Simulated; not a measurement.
# V_Cs in CsHgF3 (Pm-3m), charge +1, part 3 of 3

One charge state (+1) of a vacancy in CsHgF3 (Pm-3m), run in a cell of 40 host atoms with 1 Cs taken out.

Plane-wave PAW DFT, PBEsol; relaxation and single points of a defect supercell at fixed charge in a uniform background.

So far. Step 2 (Relaxing the atoms, PBEsol): After 60 cycles the residual stands at 0.27, against 0.75 at cycle 31 and a least value of 0.092. The cap of 60 cycles in the input ended the loop.

## Step 4: Single point

Level of this step: plane-wave PAW DFT, PBEsol; single point of a charged defect supercell on the structure relaxed with PBEsol.

Defect states can disperse in a cell of this size, so the energy is taken again at a 2×2×2 shifted mesh, on the relaxed structure. This run also reports how far each state near the gap is spread, and the spin density at the nuclei.

The sampling is now a 2×2×2 shifted mesh.

qp1_M2.point/input.yaml reads:

```yaml
crystal:
  checkpoint: "../qp1_M2.relax_smeared.run"
  host: checkpoint
total_charge: 1
basis:
  ecutwfc: 420
  xc_grid: 2
hamiltonian:
  xc: pbesol
kpoints:
  mp_grid: { grid: [2, 2, 2], shift: [0.5, 0.5, 0.5] }
magnetization:
  spin_polarized: true
  initial_magnetization: 2
  spin_locking: { lock_magnetization: hard }
scf:
  occupations: { method: fermi_dirac, width: 0.01 }
  max_iter: 60
output:
  forces: true
  eigenvalues: true
  charged_corrections:
    epsilon: 3.33
    static_epsilon: 15.26
    defect_position: [0.5, 0.5, 0.5]
  eigenstates: { localisation: true }
  populations: true
  efg: {}
  band_densities: [{ bands: [v1, v1] }, { bands: [c1, c1] }]
  write_density: true
  write_potential: true
  volumetric_format: npy
checkpoint:
  read: "../qp1_M2.relax_smeared.run"
  write: "../qp1_M2.point.run"
  compress: false
  write_wavefunctions: false
  write_every: 100000
```

The run is started by

```console
dft run input.yaml --threads 4 --pin off --max-ram 6594MiB --backend cpu --events-out ev --progress --plain --runs-dir out
```

Numbers of over 12 decimals in the logs are rounded to 6 here.

The program printed:

```text
[...]
crystal.checkpoint: the structure is that of <dir>, a `relax` run, at its step 10: its result, under pbesol at a charge of 1 e; 39 atoms read, 0 with a starting moment; crystal.structure_sha256 for this input is
Cs, Hg: output.efg is read without spin–orbit coupling, which moves field gradients at and beside such atoms by some per cent and up to a factor of two; PAW files take it under magnetization.noncollinear and magnetization.spin_orbit
[...]
Crystal: 39 atoms, lattice volume = 764.283 Å³
Basis set: ecut = 420 eV, 14939 PW (Γ), exchange–correlation on 128×128×128 points (8 copies of the dense FFT grid, shifted against one another)
Bands: 236, of which v1, the nominal top of the filled ones, is band 195 counted from 1 (194 counted from 0)
Symmetry: 1 space group operations
[...]
k-points: 4 of 8 (time reversal used)
[...]
Stability of the state it starts from, as read at its close in the collinear treatment: not read negative (Ritz values of 1 − χ₀K, real part plus size of imaginary part, from 0.87 to 0.98, by its mixing steps under no symmetry); [...]
Starting moments: Σ|m| = 2 μB on 39 of 39 sites; this step starts from the density that it was given
[...]
iter 1 solved again at ethr=1.62e-5 eV; its pass at ethr=3.10e-3 eV (dr2=6.32e-2 eV) is discarded
[...]
SCF iter  15: F=-167667.376474 eV  HF=-167667.376474 eV  |F-HF|=1.08e-9  |Δ(HF+E_count)|=   1.08e-9  Δρ=3.97e-7 (↑1.51e-7 ↓3.97e-7)  dr2=2.13e-9  dr2_m=2.11e-10  M=2.000 μB ∫|m|=2.223 μB  ethr=4.97e-12  ⟨swp⟩=6.0  Hψ=8416  notcnv=0
SCF 1 converged in 15 iterations: F = -167667.376474 eV  dr2 = 2.13e-9
[...]
WARN: The input density's exchange-correlation potential varies sharply where the density is thin. Do not read a vacuum level from v_tot or v_xc, or from such a field of the output density. [...]
SCF converged after 15 iterations
[...]
Magnetization: 2.0000 μB (196.0000 up, 194.0000 down)
Absolute magnetization: 2.2207 μB (∫|ρ↑−ρ↓|, with the PAW one-centre terms)
[...]
Per-site moments (μB) at R_I (Å): [(-0.000468419, 1.336272), (0.090386, 0.890293), (0.051706, 0.898224), [... 36 left out ...]
Free energy (F): -167667.376474 eV
[...]
Internal energy: -167667.375112 eV  (E = F + TS)
E sigma→0 (E₀):  -167667.375793 eV
Entropy (-TS):   -0.001363 eV (-0.035 meV/atom)
Fermi energy:    4.595417 (↑ 5.573884, ↓ 4.595413) eV
[...]
--- Forces (eV/Å), atoms counted from 1 ---
  atom   1  Cs    -0.00028627     0.00060128     0.00112448
  atom   2  Hg     0.03987012     0.04322383     0.04626914
  [... 6 atoms left out ...]
  atom   9  F     -0.03591144    -0.03530980    -0.04469093
  [... 5 atoms left out ...]
  atom  15  F     -0.02788510    -0.06844756    -0.03247045
  [... 3 atoms left out ...]
  atom  19  F     -0.03457955     0.03469135     0.04685160
  atom  20  F     -0.02896603     0.07201750     0.03293100
  [... 2 atoms left out ...]
  atom  23  F     -0.05698505    -0.02999324    -0.03411843
  [... 4 atoms left out ...]
  atom  28  F      0.06190931    -0.02845691     0.03385952
  atom  29  F      0.03621037    -0.03401077     0.04110823
  [... 7 atoms left out ...]
  atom  37  F     -0.05829841     0.02804922     0.03332872
  atom  38  F      0.03639279     0.03634198    -0.03764655
  atom  39  F      0.02736551    -0.06805481     0.03069733
  max |Σ_I F_I| component: 5.52e-6 eV/Å
--- PAW observables at the nuclei: V_zz in 10²¹ V/m², potentials from the cell's mean, atoms counted from 1 ---
  [... 16 lines on atoms farther from the defect left out ...]
  atom   9  F  V_zz =   +18.726791   η = 0.0478   by run symmetry: allowed
            electrostatic potential = -738.084331 V   contact ρ = 3111.134471 e/Å³   contact ρ_s (e/Å³): all electrons +0.078755, valence +0.183880
  [... 10 lines on atoms farther from the defect left out ...]
  atom  15  F  V_zz =   +16.407613   η = 0.0539   by run symmetry: allowed
[...]
atom  19  F  V_zz =   +18.724593   η = 0.0476   by run symmetry: allowed
[...]
atom  20  F  V_zz =   +16.389809   η = 0.0538   by run symmetry: allowed
[...]
atom  23  F  V_zz =   +16.650851   η = 0.0551   by run symmetry: allowed
[...]
atom  28  F  V_zz =   +16.687755   η = 0.0548   by run symmetry: allowed
[...]
atom  29  F  V_zz =   +18.732372   η = 0.0479   by run symmetry: allowed
[...]
atom  37  F  V_zz =   +16.666633   η = 0.0549   by run symmetry: allowed
[...]
atom  38  F  V_zz =   +18.736000   η = 0.0480   by run symmetry: allowed
[...]
atom  39  F  V_zz =   +16.328303   η = 0.0536   by run symmetry: allowed
[...]
--- Charged-cell corrections in eV (Makov–Payne, q = +1.000 e, ε = 3.330 of the electrons, 15.260 with the ions) ---
[...]
E_corr1          = +0.670962  (monopole, q²α_M/2εL)
  F Makov-Payne    = n/a  (the rows are of the electrons' constant alone; dft place-levels tells what screens the charge)
[...]
--- Band table (eV; the first three rows and the last of 8) ---
[...]
[... further k-points left out ...]
--- Löwdin populations: 39 sites ---
  site symbol       q [e]    m [muB]
     0     Cs      8.1781    -0.0013
     1     Hg     18.4915     0.0805
  [... 6 atoms left out ...]
     8      F      7.6137     0.0561
  [... 5 atoms left out ...]
    14      F      7.6415     0.0606
  [... 3 atoms left out ...]
    18      F      7.6137     0.0561
    19      F      7.6418     0.0609
  [... 2 atoms left out ...]
    22      F      7.6390     0.0551
  [... 4 atoms left out ...]
    27      F      7.6386     0.0540
    28      F      7.6136     0.0576
  [... 7 atoms left out ...]
    36      F      7.6388     0.0545
    37      F      7.6136     0.0577
    38      F      7.6423     0.0608
  spilling = 0.004336 (of n_electrons = 390.000000)
--- Band densities, each state counted as filled ---
  window                                       electrons  max residual (eV)  cut levels
  bands: [v1, v1]                    1.000000 + 1.000000             4.2e-7           0
  bands: [c1, c1]                    1.000000 + 1.000000             2.4e-6           0
```

Run time: 2.4 min. Hardware: 4 threads of Arm Neoverse V2, shared host; peak memory 3.6 GiB; 9.3 min of CPU time.

Under PBEsol at a 2×2×2 shifted mesh the largest force component on this structure is 0.07 eV/Å.

From eigenstates.tsv, first k-point; energies on the run's zero. The participation number counts the atoms that a state is spread over, of 39; bands count from 0.

```csv
spin,band,energy (eV),occupation,participation,largest share on,share
down,188,3.126,1.00,24.4,F33,0.08
down,189,3.208,1.00,24.1,F20,0.08
down,190,3.398,1.00,22.2,Hg7,0.10
down,191,4.083,1.00,22.9,Hg12,0.08
down,192,4.530,1.00,13.7,Hg17,0.13
down,193,4.550,0.99,13.6,Hg32,0.13
down,194,4.641,0.01,21.3,Hg22,0.08
down,195,4.665,0.00,21.6,Hg36,0.08
down,196,6.731,0.00,26.6,Hg2,0.06
down,197,7.990,0.00,17.2,Hg27,0.13
down,198,8.012,0.00,15.9,Hg32,0.17
up,190,3.260,1.00,22.7,Hg7,0.09
up,191,3.932,1.00,22.8,Hg12,0.08
up,192,4.356,1.00,14.0,Hg17,0.12
up,193,4.375,1.00,13.9,Hg32,0.13
up,194,4.452,1.00,22.3,Hg22,0.08
up,195,4.480,1.00,22.8,Hg36,0.08
up,196,6.667,0.00,26.3,Hg2,0.06
up,197,7.912,0.00,17.6,Hg27,0.13
up,198,7.933,0.00,15.9,Hg32,0.16
up,199,7.982,0.00,18.2,Hg2,0.14
up,200,8.733,0.00,28.4,Hg36,0.06
```

Under PBEsol at the first k-point of a 2×2×2 shifted mesh, the highest filled state is spin down, spread over 14 of 39 atoms, and the lowest empty one, 0.09 eV above it, is spin down, spread over 21 of 39 atoms.

Löwdin populations of the atoms near the centre, and their excess over far atoms of the same element, which can also hold differences between inequivalent host sites (the log counts sites from 0):

```csv
atom,distance from the centre (Å),electrons,excess
F9,3.32,7.614,-0.021
F29,3.33,7.614,-0.021
F38,3.33,7.614,-0.021
F19,3.34,7.614,-0.021
F28,3.35,7.639,0.004
F20,3.36,7.642,0.007
F37,3.36,7.639,0.004
F39,3.37,7.642,0.008
```

The largest moments in the atoms' spheres: Hg36 0.09, Hg22 0.09, Hg7 0.09, Hg12 0.09, Hg2 0.09, Hg17 0.09 μB.

Isotropic hyperfine couplings from the contact spin densities (Fermi contact term with core polarisation, no dipolar part), the largest:

```csv
atom,isotope,distance from the centre (Å),contact spin density (e/Å³),A (MHz)
Hg36,199Hg,3.93,-5.36,-321.6
Hg22,199Hg,3.93,-5.35,-321.2
Hg7,199Hg,3.92,-5.24,-314.3
Hg12,199Hg,3.94,-5.24,-314.2
Hg2,199Hg,3.93,-5.22,-313.2
Hg17,199Hg,3.92,-5.20,-311.9
Hg32,199Hg,3.94,-5.17,-310.2
Hg27,199Hg,3.92,-5.16,-309.8
F34,19F,5.40,0.0906,28.2
F24,19F,5.41,0.0904,28.2
```

Spin density in the ac plane at fractional y = 0.500, through the centre, with atoms of Cs and F within 0.45 Å of it.

Ten even steps from '_' (-0.06 × 1e-2 e/Å³) to '@' (9.27 × 1e-2 e/Å³), each cell a mean:
```
____________________________________________________
____________________________________________________
____________________________________________________
____________________________________________________
____________::________________________....__________
__________::@@::______________________++##__________
____________::________________________....__________
____________________________________________________
____________________________________________________
____________________________________________________
____________________________________________________
____________________________________________________
____________________________________________________
____________________________________________________
____________________________________________________
____________________________________________________
____________________________________________________
__________..**..______________________--++__________
__________..**..______________________==++__________
____________________________________________________
____________________________________________________
____________________________________________________
____________________________________________________
____________________________________________________
```
Columns run along a (9.1 Å), rows up along c (9.1 Å). Atoms in or near the plane, at fractional coordinates: Cs at (0.00, 0.00), F at (0.24, 0.24), Cs at (0.00, 0.50), F at (0.24, 0.76), Cs at (0.50, 0.00), F at (0.76, 0.24), F at (0.76, 0.76).

Valence density in the ac plane at fractional y = 0.500, through the centre, with atoms of Cs and F within 0.45 Å of it. It is the smooth field of the valence electrons, not physical close to the nuclei.

Ten steps, logarithmic in the rise over the least value, from '_' (0 e/Å³) to '@' (11 e/Å³), each cell a mean:
```
--====--..________::==++==--====--..________::==++==
++====::..________..--==++++====::..________..--==++
==--::................----==--::..__..........::----
::......::======::..__..........__..--====--........
______..==##%%##==..____________..::++%%%%**--..____
______::++%%@@%%++::____________..--##@@@@##--..____
______..==##%%##==..______________::++%%%%**--..____
..____..::======::________________..--====--..____..
::::............____________________............::::
====--::____________________________________..::--==
==++==--..__________________________________::--====
..====--..__________________________________::==++--
--====--..__________________________________::==++==
++====::..__________________________________..--==++
==--::..____________________________________..::----
::........::::::..__________________..::::::........
______..--++**++--..______________::==****==::..____
______..==%%@@%%++::____________..--**@@@@##--..____
______::++%%@@%%++::____________..--**@@@@##--..____
..____..--**##**--..____....______::==****==::..__..
::::......::--::......::::::::......::::--::....::::
====--::..________..::--======--::__________..::--==
==++==--..________::--======++==--..________::--====
..====--..________::==++--..====--..________::==++--
```
Columns run along a (9.1 Å), rows up along c (9.1 Å). Atoms in or near the plane, at fractional coordinates: Cs at (0.00, 0.00), F at (0.24, 0.24), Cs at (0.00, 0.50), F at (0.24, 0.76), Cs at (0.50, 0.00), F at (0.76, 0.24), F at (0.76, 0.76).

Electrostatic potential energy in the ac plane at fractional y = 0.500, through the centre, with atoms of Cs and F within 0.45 Å of it. With pseudopotentials it is smooth inside the atoms' cores, unlike the true potential.

Values in eV, 13 rows by 16 columns, each cell a mean:
```
-16 -13   5  10  10   8  -6 -17 -16 -13   5  10  10   8  -6 -17
 -3   4   9  10  11  10   6  -1  -3   4   9  11  10  10   6  -1
  9  10   8 -19 -19   8  11  10  10  10  11 -10 -24   0  11  10
 10  11   9 -17 -18   9  12  12  12  12  12  -8 -22   1  11  10
  2   7  10  11  11  12  12  12  12  12  12  12  11  11   8   3
-16 -10   6  10  12  12  12  12  12  12  12  12  11   8  -3 -16
-14 -16   3  10  11  12  12  12  12  12  12  12  11   7 -10 -16
-14  -5   7  11  12  12  12  12  12  12  12  12  11   9   0 -12
  6   8  10   8   8  12  12  12  12  12  12  10   6  10   9   7
 10  11   7 -24 -25   7  12  11  11  12  11 -14 -28  -3  11  10
  8  10   9 -10 -10   9  10   9   8  10  11  -2 -14   5  10   9
 -9   0   8  11  11  10   4  -7  -9   0   8  11  11  10   4  -7
-15 -15   4  10  10   7  -9 -16 -15 -15   4  10  10   7  -9 -16
```
Columns run along a (9.1 Å; values clipped at the 3rd and 97th percentile), rows up along c (9.1 Å). Atoms in or near the plane, at fractional coordinates: Cs at (0.00, 0.00), F at (0.24, 0.24), Cs at (0.00, 0.50), F at (0.24, 0.76), Cs at (0.50, 0.00), F at (0.76, 0.24), F at (0.76, 0.76).

From the caveats of place-levels on the PBEsol run of this state at a 2×2×2 shifted mesh, each cut to its opening words:

- charge +1 (2 μB): how wide its charge is, is not read beside other atoms or cores, and a band state would take no correction
- charge +1 (2 μB): a band-filling correction moves a carrier to the host's band edge, which changes its energy by -0.498 eV
- charge +1 (2 μB): the host's ions (past the first shell or, of a walk that freed a part, those that it held) aren't shown at rest: they stand up to 0.243 Å off their sites, 0.81 [...]

## Step 5: Outcome

| Item | Value |
| --- | --- |
| charge | +1 |
| total moment | 2.00 μB, locked in the input |
| energy gained in the first finished relaxation of this state as set up | 1.40 eV, from the randomly displaced start |
| largest displacement from the ideal sites | 0.24 Å |
| atoms nearest to the centre | F 3.32, F 3.33, F 3.33, F 3.34, F 3.35, F 3.36, F 3.36, F 3.37, F 3.37, F 3.38, F 3.38, F 3.38 Å |
| highest filled state at the first k-point | spin down, spread over 14 of 39 atoms |
| lowest empty state at the first k-point | 0.09 eV above it, spin down, spread over 21 of 39 atoms |
| largest moment in an atom's sphere | 0.09 μB on Hg36; 7 others come within a tenth of that |

What this shows: At charge +1 the cell relaxes by 1.40 eV from its start (a figure that depends in part on that start) in its first finished relaxation; after the last one (PBEsol) atoms stand up to 0.24 Å from the ideal sites; at the first k-point the highest filled state is spread over 14 of 39 atoms and the lowest empty one lies 0.09 eV above it. place-levels (PBEsol) holds charge +1 at 2 μB (lowest) and 0 μB (0.04 eV over the lowest), and puts (+1/0) at 0.00 eV (with band filling) above the valence top, with a gap of 0.53 eV. The energy fell by 1.400 eV from the randomly displaced start; against the sites as typed, F4 ends farthest off, by 0.24 Å, once the mean shift is taken out. Under PBEsol at a 2×2×2 shifted mesh, the place-levels run that reads this state adds a band-filling term of -0.50 eV, which it does where it finds carriers beyond a band edge of the host. Under PBEsol the spin or a carrier reads as spread out; as far as it is, those hyperfine couplings shrink as the cell grows and aren't those of a centre alone. Fixed occupations did not converge here, and a width of 0.01 eV did. Limits: PBEsol makes the gap too small and tends to spread out bound carriers; spin–orbit coupling, which can matter with heavy atoms, is left out.

[Logs are printed without paths, hosts, clocks, repeated set-up lines and the standing remarks that a program may print on its own settings, such as how far it seeks lower states.]

[Hosts, paths, dates, database ids (printed as entryN), source tags and the programs' standing remarks are cut or masked in the printed files.]

[A defect's name tells the site on which it was built; relaxed atoms can leave that site.]

[For some hosts the program warned that the k-mesh of the response run may be too coarse for force constants and the static dielectric constant; such warnings are not shown here.]
